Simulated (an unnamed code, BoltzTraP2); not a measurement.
# Carriers in CdBr2, part 4 of 4

Aim: where do the bands of CdBr2 have their extrema, how heavy are electrons and holes, and what Seebeck coefficient follows?

unnamed code; DFT LDA, scalar-relativistic, plane waves, PAW.

So far. Step 8 (Effective masses): The refined gap is 2.604 eV, 9 meV under the value on the ground-state mesh, which misses an extremum. Step 9 (Transport from the interpolated bands): The thermal density-of-states mass of electrons, 0.23 mₑ, agrees with 0.23 mₑ from the curvature and the valley count.

The database entry behind the starting cell has ideal inner coordinates that were not refined, so it need not match the best structure at ambient conditions.

## (10) BoltzTraP2

BoltzTraP2 reads the same dense bands, as an independent check.

This step: DFT LDA, scalar-relativistic, plane waves, PAW; rigid bands, constant relaxation time (BoltzTraP2 26.3.1).

On the command line:

```sh
$ btp2 -vv -n 2 interpolate -m 5 -e -0.12 -E 0.12 boltztrap.boltztrap
$ btp2 -vv -n 2 integrate interpolation.bt2 250:800:250
```

Numbers of over 12 decimals in the logs are rounded to 6 here.

The log of the run:

```text
[... loader messages cut ...]
INFO    │ successfully loaded a VASP calculation
INFO    │ Fermi energy: 0.225387
INFO    │ Number of independent second-order linear response tensors: 2
INFO    │ Nvalence (before BANDANA) = 34.0
INFO    │ BANDANA output
INFO    │ 12 0.051273 0.156819 True
INFO    │ 13 0.080486 0.156819 True
INFO    │ 14 0.092262 0.168715 True
INFO    │ 15 0.133916 0.175235 True
INFO    │ 16 0.153490 0.177459 True
INFO    │ 17 0.273312 0.342741 True
INFO    │ Nvalence (after BANDANA chops off low and high lying bands) = 10.0
INFO    │ there are 344 irreducible k points in the input
INFO    │ 1720 irreducible k points have been requested
INFO    │ 12 unique rotations
INFO    │ 20640 total k points in the sphere
INFO    │ 1830 irreducible k points have been generated
INFO    │ the interpolation took 0.328 s
INFO    │ about to save the results to <dir>
INFO    │ saving the results took 0.0722 s
INFO    │ successfully loaded a BT2 calculation
INFO    │ Fermi energy: 0.225387
INFO    │ sucessfully loaded interpolation.bt2
INFO    │ rebuilding the bands took 0.654 s
INFO    │ computing the DOS took 0.385 s
INFO    │ smoothing the DOS took 0.000702 s
INFO    │ Temperatures: [250. 500. 750.]
INFO    │ Fermi level from DFT: 0.225387
INFO    │ Refined Fermi level: 0.225369
INFO    │ Intrinsic chemical potential for each T: [0.22536945 0.22536945 0.22536945]
INFO    │ Chemical potentials: [0.0725562  0.07295158 0.07334695 0.07374233 0.07413771 0.07453309
INFO    │  ...
INFO    │ computing the FD moments took 0.182 s
INFO    │ trace output file: interpolation.trace
INFO    │ conductivity/seebeck output file: interpolation.condtens
INFO    │ Hall coefficient output file: interpolation.halltens
INFO    │ JSON output file: interpolation.btj
```

Run time: 5.6 s. Hardware: 2 threads of Intel Xeon Platinum 8488C (Sapphire Rapids), shared host; peak memory 0.6 GiB.

Resolved: 1.6 or more steps of the interpolation mesh to the thermal or Fermi wavevector, and some 400 points in the thermal shell; interpolated between the rows of .condtens and .halltens to the stated doping; y agrees with x. Transport, by row:

```
T (K)  doping (cm^-3, + holes)  mu - E_VBM (eV)  S x (uV/K)  S z (uV/K)  sigma/tau x (1/(Ω m s))  sigma/tau z (1/(Ω m s))  kappa_e/tau x (W/(m K s))  kappa_e/tau z (W/(m K s))  R_H xyz, B along z (cm³/C)  resolved by the mesh
  250                 -1.00e21            3.364       -31.4       -21.9                  6.06e19                  5.72e19                    3.72e14                    3.56e14                    -0.00633                   yes
  250                 -3.00e20            3.159       -19.9       -16.2                  2.17e19                  2.35e19                    1.67e14                    1.49e14                     -0.0234                    no
  250                 -1.00e20            2.909       -49.8       -33.8                  1.03e19                  9.36e18                    5.44e13                    6.18e13                     -0.0591                    no
  250                 -3.00e19            2.745       -64.4       -55.2                  2.98e18                  3.21e18                    2.08e13                    1.86e13                      -0.229                    no
  250                 -1.00e19             2.67      -118.8      -119.9                  1.21e18                  1.14e18                    5.54e12                    5.70e12                       -0.59                    no
  250                 -1.00e18            2.592      -278.3      -295.4                  1.26e17                  1.09e17                    6.07e11                    5.23e11                       -5.87                    no
  250                  1.00e18           0.1298       738.5       739.2                  1.83e16                  4.24e16                    8.26e10                    1.73e11                        5.43                   yes
  250                  1.00e19             0.08       540.4         541                  1.83e17                  4.24e17                    8.31e11                    1.74e12                       0.543                   yes
  250                  3.00e19            0.056       446.2       446.6                  5.48e17                  1.27e18                    2.50e12                    5.21e12                       0.181                   yes
  250                  1.00e20            0.029         344         344                  1.82e18                  4.23e18                    8.34e12                    1.74e13                      0.0543                   yes
  250                  3.00e20           0.0022       253.3       252.3                  5.40e18                  1.26e19                    2.52e13                    5.21e13                      0.0181                   yes
  250                  1.00e21          -0.0341       162.5       156.7                  1.73e19                  4.08e19                    8.50e13                    1.73e14                     0.00539                   yes
  500                 -1.00e21            3.357       -48.6       -44.7                  6.08e19                  5.70e19                    7.35e14                    6.82e14                    -0.00631                   yes
  500                 -3.00e20            3.138       -46.2       -47.6                  2.36e19                  2.30e19                    3.35e14                    3.12e14                     -0.0214                   yes
  500                 -1.00e20            2.901       -61.1       -59.3                  9.78e18                  9.50e18                    1.11e14                    1.10e14                     -0.0619                    no
  500                 -3.00e19            2.734      -113.3      -111.7                  3.18e18                  3.14e18                    3.40e13                    3.31e13                      -0.211                    no
  500                 -1.00e19            2.647      -184.7      -188.2                  1.12e18                  1.09e18                    1.09e13                    1.03e13                      -0.618                    no
  500                 -1.00e18            2.528      -371.5      -378.6                  1.16e17                  1.10e17                    1.06e12                    9.77e11                       -6.11                    no
  500                  1.00e18           0.3089       827.2       811.5                  1.65e16                  3.60e16                    1.32e11                    2.33e11                        5.13                   yes
  500                  1.00e19           0.2095         629       613.2                  1.65e17                  3.59e17                    1.33e12                    2.34e12                       0.513                   yes
  500                  3.00e19            0.162       534.5       518.6                  4.95e17                  1.08e18                    3.98e12                    7.04e12                       0.171                   yes
  500                  1.00e20           0.1094       431.1       415.1                  1.65e18                  3.58e18                    1.33e13                    2.35e13                      0.0512                   yes
  500                  3.00e20           0.0599       337.7         321                  4.91e18                  1.06e19                    3.98e13                    7.04e13                       0.017                   yes
  500                  1.00e21          8.00e-4       237.7       219.4                  1.61e19                  3.43e19                    1.33e14                    2.34e14                     0.00501                   yes
  750                 -1.00e21            3.344       -68.1       -64.9                  5.99e19                  5.58e19                    1.08e15                    9.95e14                    -0.00634                   yes
  750                 -3.00e20            3.113       -74.5         -73                  2.34e19                  2.24e19                    4.97e14                    4.70e14                     -0.0213                   yes
  750                 -1.00e20            2.888       -90.5       -89.4                  9.48e18                  9.24e18                    1.69e14                    1.63e14                     -0.0627                   yes
  750                 -3.00e19            2.714      -155.8      -155.3                  3.10e18                  3.04e18                    4.87e13                    4.71e13                       -0.21                    no
  750                 -1.00e19             2.61        -236      -237.4                  1.08e18                  1.05e18                    1.58e13                    1.50e13                      -0.625                    no
  750                 -1.00e18            2.446      -427.2      -430.3                  1.10e17                  1.06e17                    1.55e12                    1.46e12                       -6.22                    no
  750                  1.00e18           0.5036       868.9       847.7                  1.54e16                  3.07e16                    1.59e11                    2.61e11                         4.9                   yes
  750                  1.00e19           0.3547       670.6       649.3                  1.54e17                  3.07e17                    1.61e12                    2.63e12                        0.49                   yes
  750                  3.00e19           0.2835         576       554.7                  4.62e17                  9.20e17                    4.82e12                    7.89e12                       0.163                   yes
  750                  1.00e20            0.205       472.4         451                  1.54e18                  3.06e18                    1.61e13                    2.63e13                      0.0489                   yes
  750                  3.00e20           0.1322       378.1       356.6                  4.60e18                  9.11e18                    4.82e13                    7.89e13                      0.0162                   yes
  750                  1.00e21           0.0481       275.7       253.5                  1.52e19                  2.96e19                    1.61e14                    2.63e14                     0.00482                   yes
```

## (11) Results

```json
{
  "gap": "2.604 eV, indirect",
  "valence-band maximum": "Γ–S0 at 0.51",
  "conduction-band minimum": "Γ",
  "electron masses (mₑ)": "0.227, 0.228, 0.229",
  "hole masses (mₑ)": "0.437, 1.99, 9.98",
  "hole valleys": "6",
  "Seebeck coefficient at 300 K, n-type 1e19 cm⁻³ (x, y, z)": "-132, -132, -132 µV/K",
  "Seebeck coefficient at 300 K, p-type 1e19 cm⁻³ (x, y, z)": "566, 566, 563 µV/K"
}
```

CdBr2 has an indirect gap of 2.60 eV at this level, from Γ–S0 at 0.51 to Γ, with conductivity masses of 0.23 mₑ (from the curvature) for electrons and 1.0 mₑ for holes. The conduction valley is nearly isotropic. At 1e20 cm⁻³ and 300 K the power factor over τ is larger for holes, by a factor of 28; equal relaxation times are assumed, which favours heavy bands. Between 1e17 and 1e18 cm⁻³ the Seebeck coefficient of holes falls by 198 µV/K, the (k/e) ln 10 = 198 µV/K a decade of a non-degenerate gas. Semilocal functionals usually give gaps that are too small, and light masses that are too light along with them. Spin–orbit coupling is left out, which can shift and split bands of the heavier elements. If the crystal is layered, the relaxed spacing and all that follows from it lack the dispersion forces that bind the layers.

[Launcher and loader lines and one remark on files are left out of these logs.]

[Logs are printed without paths, hosts, clocks, repeated set-up lines and the standing remarks that a program may print on its own settings, such as how far it seeks lower states.]

[Hosts, paths, dates, database ids (printed as entryN), source tags and the programs' standing remarks are cut or masked in the printed files.]
